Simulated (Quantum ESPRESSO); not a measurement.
Consider K4Br2O (I4/mmm).

```
CELL_PARAMETERS angstrom
-2.57250 2.57250 8.26350
2.57250 -2.57250 8.26350
2.57250 2.57250 -8.26350
ATOMIC_POSITIONS crystal
Br 0.64610 0.64610 0.00000
Br 0.35390 0.35390 0.00000
K 0.84470 0.84470 0.00000
K 0.15530 0.15530 0.00000
K 0.00000 0.50000 0.50000
K 0.50000 0.00000 0.50000
O 0.00000 0.00000 0.00000
```

Absorber: atom 3, with 1 O at 2.57 Å (terminal, site symmetry 4mm). Method: Quantum ESPRESSO XSpectra, LDA, full core hole (charged cell), 14-atom cell with 7.3 Å between holes, 4×3×4 k points, dipole transitions, Lorentzian half width 0.37 eV up to 4 eV, rising linearly to 2.5 eV at 25 eV.

Q: Where do the maxima of the K K edge fall?

Main maxima up to 30 eV above the zero (height): 3.1 eV (1.29), 4.3 eV (1.45) and 14.1 eV (1.32). A K edge sees empty p states on the absorber. The total-energy difference plus the lowest empty eigenvalue puts the zero at 3612.34 eV. One term is added: -19.73 eV, since the hole is spin-paired here and a spin-polarised one costs that much less in the free atom (computed apart). The photon energy is then 3592.61 eV. The tabulated edge of the element is 3608.4 eV. The functional and the charged cell's background leave an error in such absolute values: in the free atom LDA prices this hole 11.1 eV below PBE (computed apart), and PBE is itself good to a few eV.

The K K spectrum (energy from the lowest empty level; intensity scaled to a mean of 1 over the first 20 eV; the points at xe0, where the cut of filled states can leave a spike, are interpolated; polarised curves are means over the symmetry-equivalent atoms):

```csv
E (eV),isotropic,ε ⊥ c,ε ∥ c
-2.0,0.04,0.04,0.03
-1.5,0.05,0.05,0.04
-1.0,0.06,0.06,0.04
-0.5,0.07,0.08,0.06
0.0,0.11,0.13,0.08
0.5,0.19,0.22,0.11
1.0,0.34,0.43,0.18
1.5,0.59,0.72,0.33
2.0,0.81,0.84,0.77
2.5,1.14,1.22,1.00
3.0,1.28,1.57,0.72
3.5,1.27,1.60,0.62
4.0,1.33,1.62,0.76
4.5,1.44,1.72,0.89
5.0,1.31,1.48,0.98
5.5,1.26,1.35,1.07
6.0,1.19,1.18,1.22
6.5,1.14,1.00,1.42
7.0,1.05,0.90,1.37
7.5,0.95,0.84,1.17
8.0,0.88,0.84,0.96
8.5,0.87,0.89,0.84
9.0,0.83,0.85,0.78
9.5,0.78,0.77,0.79
10.0,0.78,0.73,0.86
10.5,0.81,0.74,0.95
11.0,0.84,0.78,0.98
11.5,0.87,0.82,0.98
12.0,0.93,0.88,1.04
12.5,1.04,0.97,1.16
13.0,1.17,1.10,1.31
13.5,1.28,1.22,1.41
14.0,1.32,1.27,1.42
14.5,1.30,1.27,1.36
15.0,1.25,1.23,1.29
15.5,1.19,1.18,1.23
16.0,1.14,1.12,1.17
16.5,1.08,1.06,1.12
17.0,1.04,1.02,1.08
17.5,1.00,0.98,1.04
18.0,0.97,0.95,0.99
18.5,0.95,0.94,0.96
19.0,0.94,0.94,0.93
19.5,0.94,0.95,0.91
20.0,0.94,0.95,0.91
20.5,0.94,0.96,0.91
21.0,0.94,0.95,0.91
21.5,0.94,0.95,0.92
22.0,0.94,0.95,0.92
22.5,0.93,0.94,0.91
23.0,0.93,0.94,0.91
23.5,0.93,0.94,0.90
24.0,0.93,0.95,0.89
24.5,0.93,0.96,0.88
25.0,0.93,0.96,0.87
25.5,0.94,0.97,0.87
26.0,0.94,0.97,0.87
26.5,0.94,0.97,0.87
27.0,0.94,0.97,0.88
27.5,0.94,0.96,0.89
28.0,0.93,0.95,0.90
28.5,0.93,0.94,0.90
29.0,0.92,0.93,0.90
29.5,0.91,0.92,0.89
30.0,0.90,0.91,0.88
30.5,0.88,0.90,0.86
31.0,0.87,0.88,0.84
31.5,0.85,0.86,0.82
32.0,0.83,0.85,0.80
```

The crystal has 2 inequivalent K sites and not all are shown here, while a measurement adds them all. The structure is a published determination, not relaxed.

Measured cost of the runs behind these results (LDA, K4Br2O, cutoff 49 Ry), on shared hosts:

| program | run | atoms | k-mesh | core hole | hardware | wall time |
| --- | --- | --- | --- | --- | --- | --- |
| Quantum ESPRESSO's pw.x | SCF | 7 | 7×7×7 | – | 4 MPI ranks of Intel Xeon 6975P-C (Granite Rapids) | 2.9 min |
| Quantum ESPRESSO's pw.x | SCF | 14 | 3×3×3 | FCH | 4 MPI ranks of Intel Xeon 6975P-C (Granite Rapids) | 80 s |
| Quantum ESPRESSO's xspectra.x | a stored spectrum broadened anew | 14 | 4×3×4 | FCH | 1 thread of Intel Xeon 6975P-C (Granite Rapids) | 2.5 s |

Each time is that of one step. Some steps read the files of earlier runs, which need not all be listed here.

[Banner, clock and machine lines of the logs are left out without a mark of their own.]

[Logs are printed without paths, hosts, clocks, repeated set-up lines and the standing remarks that a program may print on its own settings, such as how far it seeks lower states.]

[Hosts, paths, dates, database ids (printed as entryN), source tags and the programs' standing remarks are cut or masked in the printed files.]

[Lists of maxima count a maximum above −3 eV only where it reaches 4 % of the highest in the window and stands out from its surroundings by 2 % of it (1.5 % where it reaches 55 %); shoulders and weaker maxima are passed over, and of the rest the first, up to two pre-edge ones and the few strongest are named.]

[This study's Quantum ESPRESSO runs used version 7.5.]
